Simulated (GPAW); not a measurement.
# GaAs: what the settings do to the optical spectrum, part 2 of 2

Settings are changed, step by step, from a base run on GaAs.

GPAW 26.7.0; DFT, LDA, plane-wave PAW (GPAW data sets), scalar-relativistic, RPA, optical limit.

So far, electronic dielectric constant ε∞, mean over x, y and z (by symmetry where fewer were run): step 4 (dielectric function, RPA) 18.5.

## (8) ALDA kernel

ALDA on top of RPA lets exchange and correlation respond too.

This step: DFT, LDA, plane-wave PAW (GPAW data sets), scalar-relativistic, linear-response TDDFT with the ALDA kernel, optical limit (GPAW 26.7.0).

df.py reads:

```python
from gpaw.response.df import DielectricFunction

df = DielectricFunction('full.gpw', frequencies={'type': 'nonlinear', 'domega0': 0.03, 'omega2': 8},
                        ecut=50,
                        eta=0.1,
                        nbands=28,
                        txt='df.txt')
for direction in ['x']:
    df.get_dielectric_function(xc='ALDA', direction=direction, filename=f'df_{direction}.csv')
```

On the command line:

```
$ OMP_NUM_THREADS=1 python df.py
```

Elapsed: 11 s, on 1 thread of Arm Neoverse V2, shared host; peak memory 0.42 GiB.

Numbers from this step:

```
electronic dielectric constant ε∞, mean over x, y and z (by symmetry where fewer were run) : 19.42
centre of weight of the strongest loss peak in the window                                  : 16.51 eV
```

The Im ε has structure finer than the step of the table below, so its rows give means over 0.5 eV, whole bins alone (the curve runs from 0 to 27.8 eV). Peaks (eV: height): base run 0.37: 9.57, 2.02: 14.6, 4.11: 25.0, 4.56: 20.7, 5.71: 10.6; ALDA kernel 0.37: 9.71, 2.02: 16.2, 4.07: 27.4, 5.71: 10.3.

The runs together. Im ε against photon energy; means over each step:

```
photon energy (eV)  base run  ALDA kernel
               0.5      4.35         4.43
               1.0      2.39         2.53
               1.5      3.50         3.81
               2.0      10.3         11.3
               2.5      12.1         13.5
               3.0      11.8         13.0
               3.5      10.3         12.0
               4.0      20.4         23.1
               4.5      17.8         17.8
               5.0      8.82         8.43
               5.5      8.82         8.90
               6.0      7.26         6.89
               6.5      4.64         4.51
               7.0      4.06         3.92
               7.5      2.88         2.71
               8.0      2.06         2.03
               8.5      2.17         2.13
               9.0      1.95         1.88
               9.5      1.50         1.43
              10.0      1.35         1.30
              10.5      1.20         1.14
              11.0     0.923        0.887
              11.5     0.880        0.796
              12.0     0.653        0.605
              12.5     0.557        0.519
              13.0     0.476        0.455
              13.5     0.458        0.447
              14.0     0.406        0.401
              14.5     0.397        0.391
              15.0     0.336        0.328
              15.5     0.322        0.324
              16.0     0.319        0.315
              16.5     0.289        0.282
              17.0     0.256        0.253
              17.5     0.276        0.263
              18.0     0.241        0.218
              18.5     0.204        0.189
              19.0     0.197        0.180
              19.5     0.161        0.145
              20.0     0.152        0.142
              20.5     0.153        0.143
              21.0     0.134        0.125
              21.5     0.129        0.125
              22.0     0.129        0.125
              22.5     0.129        0.122
              23.0     0.119        0.110
              23.5     0.113        0.106
              24.0     0.111        0.108
              24.5     0.119        0.115
              25.0     0.121        0.112
              25.5     0.119        0.102
              26.0     0.106       0.0891
              26.5     0.105       0.0868
              27.0    0.0981       0.0812
              27.5     0.105       0.0870
```

ε∞ goes from 18.5 to 19.4 and the centre of weight of the strongest loss peak goes from 16.3 to 16.5 eV, at about the same cost with the bands' step included (this step alone took 11 s, against 9.3 s).

## (9) Coarser mesh, 8×8×8

A change of the response mesh tests the sum over the zone.

This step: DFT, LDA, plane-wave PAW (GPAW data sets), scalar-relativistic, bands at fixed density (GPAW 26.7.0).

nscf.py reads:

```python
from ase.dft.bandgap import bandgap
from gpaw import GPAW, FermiDirac

calc = GPAW('gs.gpw').fixed_density(kpts={'size': (8, 8, 8), 'gamma': True}, nbands=34, convergence={'bands': 28},
                                    occupations=FermiDirac(0.001), txt='nscf.txt')
print('gap (eV)', bandgap(calc, output=None)[0])
print('direct gap (eV)', bandgap(calc, direct=True, output=None)[0])
print('top band over the Fermi level (eV)', min(calc.get_eigenvalues(kpt=k)[27] for k in range(len(calc.get_ibz_k_points()))) - calc.get_fermi_level())
calc.write('full.gpw', mode='all')
```

On the command line:

```
$ OMP_NUM_THREADS=1 python nscf.py
```

The job ended after 18 s (1 thread; peak memory 0.16 GiB).

Against step 3 (now k-mesh 8×8×8), the gap on the k-mesh stays at 0.36 eV.

## (10) Dielectric function on the coarser mesh, 8×8×8

This step: DFT, LDA, plane-wave PAW (GPAW data sets), scalar-relativistic, RPA, optical limit (GPAW 26.7.0).

df.py, as its differences from that of step 8:

```diff
@@ -8,2 +8,2 @@
 for direction in ['x']:
-    df.get_dielectric_function(xc='ALDA', direction=direction, filename=f'df_{direction}.csv')
+    df.get_dielectric_function(xc='RPA', direction=direction, filename=f'df_{direction}.csv')
```

On the command line:

```
$ OMP_NUM_THREADS=1 python df.py
```

The job ended after 4.1 s (1 thread; peak memory 0.19 GiB).

This step gave:

| Quantity | Value |
| --- | --- |
| electronic dielectric constant ε∞, mean over x, y and z (by symmetry where fewer were run) | 55.31 |
| centre of weight of the strongest loss peak in the window | 16.64 eV |

The sum runs over mesh points 0.24 Å⁻¹ apart with no interpolation, so peaks are partly noise of the mesh; over so small a direct gap single mesh points weigh heavily, so ε∞, n and their changes from run to run can be far off.

The Im ε has structure finer than the step of the table below, so its rows give means over 1 eV, whole bins alone (the curve runs from 0 to 27.8 eV). Peaks (eV: height): base run 0.4: 9.57, 2.0: 14.6, 4.1: 25.0, 4.6: 20.7, 5.7: 10.6; dielectric function on the coarser mesh, 8×8×8 0.4: 75.3, 2.0: 35.5, 4.1: 30.3, 5.7: 16.9.

The runs together. Im ε against photon energy; means over each step:

```
photon energy (eV)  base run  dielectric function on the coarser mesh, 8×8×8
                 1      2.26                                            4.87
                 2      9.09                                            15.4
                 3      11.2                                            10.5
                 4      17.8                                            18.6
                 5      10.8                                            8.19
                 6      7.30                                            9.26
                 7      3.90                                            3.72
                 8      2.18                                            1.86
                 9      1.91                                            2.15
                10      1.37                                            1.42
                11     0.983                                           0.832
                12     0.659                                           0.784
                13     0.489                                           0.489
                14     0.414                                           0.404
                15     0.347                                           0.342
                16     0.316                                           0.303
                17     0.266                                           0.293
                18     0.242                                           0.232
                19     0.191                                           0.171
                20     0.153                                           0.171
                21     0.136                                           0.137
                22     0.130                                           0.138
                23     0.120                                          0.0963
                24     0.113                                           0.125
                25     0.121                                           0.126
                26     0.108                                           0.105
                27     0.100                                          0.0975
```

ε∞ goes from 18.5 to 55.3 and the centre of weight of the strongest loss peak goes from 16.3 to 16.6 eV, in 23 % of the base run's time with the bands' step included (this step alone took 4.1 s, against 9.3 s).

## (11) The ladder

Times include the step that made the bands; memory is that of the last step alone.

Times are for 1 thread of Arm Neoverse V2, shared host. The runs compared:

```
no.                                                 run  electronic dielectric constant ε∞, mean over x, y and z (by symmetry where fewer were run)     time  memory (GiB)
  1                            dielectric function, RPA                                                                                       18.46     98 s          0.22
  2                                     tetrahedron sum                                                                                       16.47  1.7 min          0.23
  3  long-range kernel, α = 0.2 with scissors of 0.5 eV                                                                                       17.27     98 s          0.22
  4                                         fewer bands                                                                                       18.41     95 s           0.2
  5                                         ALDA kernel                                                                                       19.42  1.7 min          0.42
  6      dielectric function on the coarser mesh, 8×8×8                                                                                       55.31     23 s          0.19
```

## (12) Results

- electronic dielectric constant ε∞, mean over x, y and z (by symmetry where fewer were run) (RPA): 18.5
- centre of weight of the strongest loss peak in the window, first axis: 16.3 eV

**Reading.** ε∞ moves most in “dielectric function on the coarser mesh, 8×8×8” (+200 %), “tetrahedron sum” (-11 %) and “long-range kernel, α = 0.2 with scissors of 0.5 eV” (-6 %). It changes by under 1 % in “fewer bands”. On the mesh the gap is 0.36 eV and the least direct gap 0.36 eV. Across the runs of step 11 the electronic dielectric constant ε∞, mean over x, y and z (by symmetry where fewer were run) runs from 16.5 (tetrahedron sum) to 55.3 (dielectric function on the coarser mesh, 8×8×8), while the wall time spans a factor of 4.5. In the base spectrum excitons and phonon-assisted transitions are missing; LDA gaps are as a rule too small, which pulls the onset down and ε∞ up. Long-range and bootstrap kernels model the attraction of electron and hole only roughly. The curves end at 28 eV, about where the summed bands run out. In the base run the sum runs over mesh points 0.12 Å⁻¹ apart with no interpolation, so peaks are partly noise of the mesh; over so small a direct gap single mesh points weigh heavily, so ε∞, n and their changes from run to run can be far off.

[Machine, clock and banner lines and Python warnings are left out of the logs.]

[Logs are printed without paths, hosts, clocks, repeated set-up lines and the standing remarks that a program may print on its own settings, such as how far it seeks lower states.]

[Hosts, paths, dates, database ids (printed as entryN), source tags and the programs' standing remarks are cut or masked in the printed files.]
